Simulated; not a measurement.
# Mg5Tl2 (P-1) as a reference phase

A reference phase for chemical potentials: Mg5Tl2 (P-1).

Method: plane-wave PAW DFT, r2SCAN; relaxation of a reference phase for chemical potentials; PAW set soft_1.

### 1. The structure

The cell holds 14 atoms: 10 Mg and 4 Tl. Cell: a = 6.214 Å, b = 7.333 Å, c = 8.498 Å, α = 115.5°, β = 111.3°, γ = 90.0°.

### 2. Reference phase

Lattice and positions are set free, within the symmetry that the program keeps.

File r2scan/input.yaml:

```yaml
crystal:
  lattice:
    - [6.2137369, 0.0, 0.0]
    - [-0.0041774, 7.3331932, 0.0]
    - [-3.0922113, -3.6623072, 7.0178249]
  atoms:
    - { symbol: Mg, position: [0.5892553, 0.25060512, 0.17528459] }
    - { symbol: Mg, position: [0.51614486, 0.26680461, 0.53363177] }
    - { symbol: Mg, position: [0.74929807, 0.49906819, 0.99803783] }
    - { symbol: Mg, position: [0.91110074, 0.07393059, 0.82399737] }
    - { symbol: Mg, position: [0.4107447, 0.74939488, 0.82471541] }
    - { symbol: Mg, position: [0.48385514, 0.73319539, 0.46636823] }
    - { symbol: Mg, position: [0.98099258, 0.72974675, 0.46266138] }
    - { symbol: Mg, position: [0.01900742, 0.27025325, 0.53733862] }
    - { symbol: Mg, position: [0.08889926, 0.92606941, 0.17600263] }
    - { symbol: Mg, position: [0.25070193, 0.50093181, 0.00196217] }
    - { symbol: Tl, position: [0.37727011, 0.1095159, 0.75584538] }
    - { symbol: Tl, position: [0.12209911, 0.35336503, 0.24331933] }
    - { symbol: Tl, position: [0.87790089, 0.64663497, 0.75668067] }
    - { symbol: Tl, position: [0.62272989, 0.8904841, 0.24415462] }
basis:
  ecutwfc: 500
  xc_grid: 2
hamiltonian:
  xc: r2scan
  pseudopotentials: { kind: paw, paw: { folder: soft_1 } }
kpoints:
  mp_grid: { grid: [7, 6, 6] }
scf:
  occupations: { method: fermi_dirac, width: 0.05 }
  max_iter: 150
output:
  forces: true
  stress: true
relax:
  f_tol: 0.01
  max_steps: 60
  cell: {}
checkpoint:
  write: "../r2scan.run"
  compress: false
  write_wavefunctions: false
  write_every: 100000
```

Run with:

```sh
> dft run input.yaml --threads 4 --pin off --max-ram 6594MiB --backend cpu --events-out ev --progress --plain --runs-dir out
```

Numbers of over 12 decimals in the logs are rounded to 6 here.

The log of the run:

```text
[... repeated set-up lines and file paths are left out, and long positions are rounded to six places ...]
Engine: dft, x86_64-unknown-linux-gnu
Pseudopotentials: kind: paw
Pseudopotential: Mg, paw, valence charge 10, recommended cutoff 500 eV (meta_gga), soft_1/Mg.paw
Pseudopotential: Tl, paw, valence charge 13, recommended cutoff 500 eV (meta_gga), soft_1/Tl.paw
Functional definition: r2SCAN
  parameter k0 = 0.174
  parameter k1 = 0.065
  parameter a1 = 4.9479
  exchange = r2scan_x(k0 = k0, k1 = k1, a1 = a1)
  correlation = r2scan_c
Crystal: 14 atoms, lattice volume = 319.778 Å³
Basis set: ecut = 500 eV, 8171 PW (Γ), exchange–correlation on 96×108×128 points (8 copies of the dense FFT grid, shifted against one another)
Bands: 92, of which v1, the nominal top of the filled ones, is band 76 counted from 1 (75 counted from 0)
Symmetry: 2 space group operations
Space group: P-1 (ITA 2), of the structure as read, at distance tolerance 6.8e-5 Å
k-points: 128 of 252
Non-local potential: Mg, projectors of the file, l = 0: 3, l = 1: 2, l = 2: 1
Non-local potential: Tl, projectors of the file, l = 0: 2, l = 1: 2, l = 2: 2, l = 3: 1
PAW form: soft (Blöchl's): semilocal exchange-correlation on the pseudo side does not see the compensation charge
PAW frozen core: Mg, regenerated for the run's functional (the file was generated under x = pbe(κ = 0.804, μ = 0.219515), c = pbe(β = 0.066725))
PAW frozen core: Tl, regenerated for the run's functional (the file was generated under x = pbe(κ = 0.804, μ = 0.219515), c = pbe(β = 0.066725))
PAW one-centre angular grid: Mg, 302 points (default); XC on 224 Gauss nodes
PAW one-centre angular grid: Tl, 590 points (default); XC on 160 Gauss nodes
Initial density: superposition of atomic densities (chi_scale 0.1, normalization cell, long waves kept (reshape's long-wave potential 0.01 eV rms))
Initial wavefunctions: pseudopotential atomic-orbital guess
Functional: x = r2scan, c = r2scan; τ floored in thin density (d = 2e-4 eV/Å³)
iter 1 solved again at ethr=1.37e-3 eV; its pass at ethr=3.10e-3 eV (dr2=2.08e0 eV) is discarded
SCF iter   1: F=—  HF=-65105.947252 eV  |F-HF|=—  |Δ(HF+E_count)|=         —  Δρ=2.60e-2  dr2=2.09e0  dr2_τ=1.10e-2  ethr=1.37e-3  ⟨swp⟩=2.9  Hψ=59261  notcnv=0
preconditioner: auto → Kerker (q_TF=auto, 2.410 Å⁻¹)  [metal: Δε(μ)=0.008 eV  Ē_g=10.932 eV  σ=0.050 eV  W_gap=0.04  n_scr=80 (ndim 8)  ℏωp=17.6 eV  f_vac=0.000  D(μ)=4.60/eV (n_scr^D=26)]
SCF iter   2: F=—  HF=-65106.272198 eV  |F-HF|=—  |Δ(HF+E_count)|=   3.25e-1  Δρ=1.52e-2  dr2=7.31e-1  dr2_τ=1.64e-2  ethr=1.37e-3  ⟨swp⟩=2.2  Hψ=18168  notcnv=0  defer=1
SCF iter   3: F=—  HF=-65106.574251 eV  |F-HF|=—  |Δ(HF+E_count)|=   3.02e-1  Δρ=5.11e-3  dr2=1.12e-1  dr2_τ=1.24e-3  ethr=4.81e-4  ⟨swp⟩=2.4  Hψ=18624  notcnv=0  defer=26
SCF iter   4: F=—  HF=-65106.602156 eV  |F-HF|=—  |Δ(HF+E_count)|=   2.79e-2  Δρ=9.99e-4  dr2=7.73e-3  dr2_τ=3.25e-5  ethr=7.36e-5  ⟨swp⟩=2.0  Hψ=15839  notcnv=0  defer=49
SCF iter   5: F=—  HF=-65106.601844 eV  |F-HF|=—  |Δ(HF+E_count)|=   3.12e-4  Δρ=2.64e-4  dr2=5.45e-4  dr2_τ=5.44e-6  ethr=5.08e-6  ⟨swp⟩=3.0  Hψ=22440  notcnv=0  defer=49
SCF iter   6: F=—  HF=-65106.601900 eV  |F-HF|=—  |Δ(HF+E_count)|=   5.55e-5  Δρ=1.08e-4  dr2=1.23e-4  dr2_τ=4.53e-7  ethr=3.59e-7  ⟨swp⟩=2.4  Hψ=18114  notcnv=0  defer=49
SCF iter   7: F=—  HF=-65106.601948 eV  |F-HF|=—  |Δ(HF+E_count)|=   4.83e-5  Δρ=4.51e-5  dr2=2.06e-5  dr2_τ=3.89e-8  ethr=8.09e-8  ⟨swp⟩=2.0  Hψ=13782  notcnv=0  defer=49
SCF iter   8: F=—  HF=-65106.602047 eV  |F-HF|=—  |Δ(HF+E_count)|=   9.93e-5  Δρ=1.36e-5  dr2=8.20e-7  dr2_τ=3.50e-8  ethr=1.35e-8  ⟨swp⟩=2.0  Hψ=13819  notcnv=0  defer=49
SCF iter   9: F=—  HF=-65106.602048 eV  |F-HF|=—  |Δ(HF+E_count)|=   6.01e-7  Δρ=5.25e-6  dr2=1.56e-7  dr2_τ=4.32e-10  ethr=6.58e-11  ⟨swp⟩=5.0  Hψ=41459  notcnv=0
SCF iter  10: F=-65106.602048 eV  HF=-65106.602048 eV  |F-HF|=1.12e-9  |Δ(HF+E_count)|=   9.44e-8  Δρ=1.40e-6  dr2=8.96e-9  dr2_τ=2.56e-10  ethr=6.58e-11  ⟨swp⟩=4.0  Hψ=33928  notcnv=0
SCF 1 converged in 10 iterations: F = -65106.602048 eV  dr2 = 8.96e-9
  greatest PAW one-centre occupation: 1.000 electrons in one spin orbital (limit 2), on the Mg atom at site 9 (counted from 0), in its partial waves of l = 0
relax step   1: F+E_penalty+E_count = -65106.60204784 eV  Δ(F+E_penalty+E_count) = +0.000e0 eV  max|allowed force component| = 5.416e-2 eV/Å  Δτ_max = 0.0000 Å  P = +0.270 GPa  Ω = 319.778 Å³  (10 SCF iters, dr2 threshold 1.00e-7 eV, accepted)
[... the SCF cycles and remarks between the steps are left out from here to the last step ...]
relax step   2: F+E_penalty+E_count = -65106.61060136 eV  Δ(F+E_penalty+E_count) = -8.554e-3 eV  max|allowed force component| = 1.171e-2 eV/Å  Δτ_max = 0.0184 Å  P = -0.030 GPa  Ω = 322.046 Å³  energy of the carried Pulay correction = -2.589e-4 eV  (6 SCF iters, dr2 threshold 6.17e-7 eV, accepted)
relax step   3: F+E_penalty+E_count = -65106.61168373 eV  Δ(F+E_penalty+E_count) = -1.082e-3 eV  max|allowed force component| = 3.815e-3 eV/Å  Δτ_max = 0.0108 Å  P = -0.003 GPa  Ω = 321.880 Å³  energy of the carried Pulay correction = -2.400e-4 eV  (7 SCF iters, dr2 threshold 4.04e-8 eV, accepted)
Initial wavefunctions: pseudopotential atomic-orbital guess (no wavefunctions were taken with the density)
iter 1 solved again at ethr=7.88e-9 eV; its pass at ethr=3.10e-3 eV (dr2=1.20e-5 eV) is discarded
SCF iter   1: F=—  HF=-65106.611673 eV  |F-HF|=—  |Δ(HF+E_count)|=         —  Δρ=7.07e-5  dr2=3.33e-7  dr2_τ=1.03e-7  ethr=7.88e-9  ⟨swp⟩=4.2  Hψ=89272  notcnv=0
SCF iter   2: F=—  HF=-65106.611845 eV  |F-HF|=—  |Δ(HF+E_count)|=   1.72e-4  Δρ=3.57e-5  dr2=9.83e-8  dr2_τ=6.82e-7  ethr=2.19e-10  ⟨swp⟩=2.8  Hψ=21876  notcnv=0
SCF iter   3: F=—  HF=-65106.611907 eV  |F-HF|=—  |Δ(HF+E_count)|=   6.20e-5  Δρ=1.01e-6  dr2=4.68e-9  dr2_τ=2.69e-10  ethr=6.47e-11  ⟨swp⟩=2.0  Hψ=21628  notcnv=0
SCF iter   4: F=—  HF=-65106.611907 eV  |F-HF|=—  |Δ(HF+E_count)|=   5.17e-9  Δρ=5.25e-7  dr2=1.79e-9  dr2_τ=1.38e-11  ethr=3.08e-12  ⟨swp⟩=2.2  Hψ=19870  notcnv=0
SCF iter   5: F=—  HF=-65106.611907 eV  |F-HF|=—  |Δ(HF+E_count)|=  6.69e-10  Δρ=2.12e-7  dr2=3.30e-10  dr2_τ=3.33e-12  ethr=1.18e-12  ⟨swp⟩=2.0  Hψ=13840  notcnv=0
SCF iter   6: F=-65106.611907 eV  HF=-65106.611907 eV  |F-HF|=2.91e-11  |Δ(HF+E_count)|=  1.53e-10  Δρ=6.68e-8  dr2=2.69e-11  dr2_τ=4.88e-13  ethr=1.00e-12  ⟨swp⟩=4.0  Hψ=40089  notcnv=0
SCF 4 converged in 6 iterations: F = -65106.611907 eV  dr2 = 2.69e-11
relax step   4: F+E_penalty+E_count = -65106.61190677 eV  Δ(F+E_penalty+E_count) = -2.230e-4 eV  max|allowed force component| = 3.816e-3 eV/Å  Δτ_max = 0.0000 Å  P = -0.004 GPa  Ω = 321.880 Å³  stress off target by 3.70e-2 GPa  SCF on the basis re-selected at this cell (its energy is not comparable with the rows above)  (6 SCF iters)
basis re-selected at this cell: Δ(F+E_penalty+E_count) = -2.230e-4 eV, ΔP = -0.000 GPa vs the last step (what re-selecting the basis moved, of the pressure what is left beyond the Pulay correction that the steps carried, after the strain that the cell walked [...]
SCF converged after 6 iterations
Free energy (F): -65106.611907 eV
Harris-Foulkes:  -65106.611907 eV  (|F-HF|=2.91e-11)
Internal energy: -65106.573478 eV  (E = F + TS)
E sigma→0 (E₀):  -65106.592692 eV
Entropy (-TS):   -0.038429 eV (-2.745 meV/atom)
Fermi energy:    8.076030 eV
--- Per-component energies (eV) ---
  E_band       = -3640.422306
  E_kinetic    = 1761.280046
  E_local      = -20186.919874  (includes V_loc(G=0)·N_el)
  E_nonlocal   = 3212.683182
  E_hartree    = 6996.859017
  E_xc         = -936.512623
  E_vxc        = -890.615266  (∫ρ·V_xc dr)
  E_paw        = -43905.580627  (= ΣΔE_a)
  E_vpaw       = -1592.904614  (= ΣTr[D̂ρ^β])
  E_aug_tail   = -0.000287  (compensation charges beyond the density's cutoff)
  E_vtau       = 62.336526  (kinetic-family band-sum trace: ∫τ·v_τ [+ j·A + Jᵃ·Aᵃ] dr)
  E_ewald      = -12052.278446
  E_core_change = 3.896133  (= ΣΔE_core)
  E_smearing   = -0.038429  (= −TS)
  E_closure    = 0.000000  (closes the sum)
  Σ components = -65106.611907   (vs F -65106.611907, Δ=0.00e0)
--- Forces (eV/Å), atoms counted from 1 ---
  atom   1  Mg    -0.00215922     0.00273038     0.00294867
  atom   2  Mg    -0.00113514     0.00223004    -0.00248862
  atom   3  Mg    -0.00152125    -0.00100724     0.00034291
  atom   4  Mg    -0.00381575     0.00097031    -0.00322712
  atom   5  Mg     0.00215922    -0.00273038    -0.00294867
  atom   6  Mg     0.00113514    -0.00223004     0.00248862
  atom   7  Mg     0.00211447     0.00207057     0.00079586
  atom   8  Mg    -0.00211447    -0.00207057    -0.00079586
  atom   9  Mg     0.00381575    -0.00097031     0.00322712
  atom  10  Mg     0.00152125     0.00100724    -0.00034291
  atom  11  Tl     0.00256189     0.00009332     0.00246113
  atom  12  Tl    -0.00089901     0.00009624    -0.00135997
  atom  13  Tl     0.00089901    -0.00009624     0.00135997
  atom  14  Tl    -0.00256189    -0.00009332    -0.00246113
  max |Σ_I F_I| component: 8.67e-19 eV/Å
--- Stress (GPa, compression-positive) ---
        0.024010       0.003446      -0.002312
        0.003446       0.001461      -0.001404
       -0.002312      -0.001404      -0.036911
  P = ⅓ Tr σ = -0.0038 GPa (-0.038 kbar)
--- Relaxed structure (3 steps of the walk, 3 accepted, 1 SCFs on fresh bases) ---
  F+E_penalty+E_count = -65106.61190677 eV   max|allowed force component| = 3.816e-3 eV/Å   (the final SCF, on the basis selected at the relaxed cell)
  cell:  # Å, volume = 321.8796 Å³
    - [6.260372, 0.00182566, 0.00759394]
    - [-0.00205419, 7.287629, -0.000627751]
    - [-3.107918, -3.641057, 7.051704]
  atoms:
    - { symbol: Mg, position: [0.589836, 0.253731, 0.177573] }
    - { symbol: Mg, position: [0.517981, 0.269130, 0.536520] }
    - { symbol: Mg, position: [0.749936, 0.500003, 0.999876] }
    - { symbol: Mg, position: [0.910727, 0.076280, 0.822000] }
    - { symbol: Mg, position: [0.410164, 0.746269, 0.822427] }
    - { symbol: Mg, position: [0.482019, 0.730870, 0.463480] }
    - { symbol: Mg, position: [0.981981, 0.731986, 0.463373] }
    - { symbol: Mg, position: [0.018019, 0.268014, 0.536627] }
    - { symbol: Mg, position: [0.089273, 0.923720, 0.178000] }
    - { symbol: Mg, position: [0.250064, 0.499997, 0.000124] }
    - { symbol: Tl, position: [0.378399, 0.109481, 0.757039] }
    - { symbol: Tl, position: [0.121498, 0.352006, 0.242500] }
    - { symbol: Tl, position: [0.878502, 0.647994, 0.757500] }
    - { symbol: Tl, position: [0.621601, 0.890519, 0.242961] }
```

Run time: 1.9 min. Hardware: 4 threads of AMD EPYC 9R45 (Zen 5), shared host; peak memory 3.3 GiB.

Step by step:

```tsv
step	energy less that of the first step (eV)	largest force component (eV/Å)	pressure (GPa)	volume (Å³)
1	0.0000	0.0542	0.27	319.78
2	-0.0086	0.0117	-0.03	322.05
3	-0.0096	0.0038	0.00	321.88
4*	-0.0099	0.0038	0.00	321.88
```

Relaxation steps marked * repeat the geometry before them on a plane-wave basis chosen anew for their cell, so energy and pressure can jump there.

The run keeps the 2 symmetry operations that it works with, so distortions that break them were not tested.

```tsv
cell as run	before	after	change
a (Å)	6.214	6.260	+0.8 %
b (Å)	7.333	7.288	-0.6 %
c (Å)	8.498	8.523	+0.3 %
α (°)	115.51	115.29	-0.2 %
γ (°)	90.03	90.00	-0.0 %
volume (Å³/atom)	22.84	22.99	+0.7 %
```

The atoms that moved most (Å, as changes of fractional coordinates times the final cell):

```tsv
atom	dx	dy	dz	length
Mg9	-0.004	-0.024	0.014	0.028
Mg4	0.004	0.024	-0.014	0.028
Mg1	-0.003	0.014	0.016	0.022
Mg5	0.003	-0.014	-0.016	0.022
Mg2	0.003	0.006	0.020	0.022
Mg6	-0.003	-0.006	-0.020	0.022
Mg7	0.004	0.014	0.005	0.015
Mg8	-0.004	-0.014	-0.005	0.015
```

Final coordinates:

```
Mg Tl
1.0
     6.26037    0.00183    0.00759
    -0.00205    7.28763   -0.00063
    -3.10792   -3.64106    7.05170
Mg Tl
10 4
Direct
  0.58984 0.25373 0.17757
  0.51798 0.26913 0.53652
  0.74994 0.50000 0.99988
  0.91073 0.07628 0.82200
  0.41016 0.74627 0.82243
  0.48202 0.73087 0.46348
  0.98198 0.73199 0.46337
  0.01802 0.26801 0.53663
  0.08927 0.92372 0.17800
  0.25006 0.50000 0.00012
  0.37840 0.10948 0.75704
  0.12150 0.35201 0.24250
  0.87850 0.64799 0.75750
  0.62160 0.89052 0.24296
```

This step gave:

| Quantity | Value |
| --- | --- |
| energy per atom on the program's zero | -4650.4709 eV |

The relaxation ends with a largest force component of 0.0038 eV/Å and a pressure of 0.00 GPa.

### 3. What came out

```yaml
formation_energy_from_mg_hcp_and_tl_hcp: -0.055 eV/atom
volume_per_atom_start_and_end: 22.84 and 22.99 Å³
cell_vectors_at_the_end_lengths: 6.260, 7.288, 8.523 Å
```

The cell grew by 0.7 % in volume. From the first step to the last the energy fell by 0.010 eV, across changes of basis, and the largest move was 0.028 Å (Mg9 and 1 other atom alike). The energy per atom is on the program's own zero and has a meaning only in differences between runs alike.

[Logs are printed without paths, hosts, clocks, repeated set-up lines and the standing remarks that a program may print on its own settings, such as how far it seeks lower states.]

[Elemental Th, Pa, Ac and Ra were run at their measured lattice, without relaxation.]

[Hosts, paths, dates, database ids (printed as entryN), source tags and the programs' standing remarks are cut or masked in the printed files.]
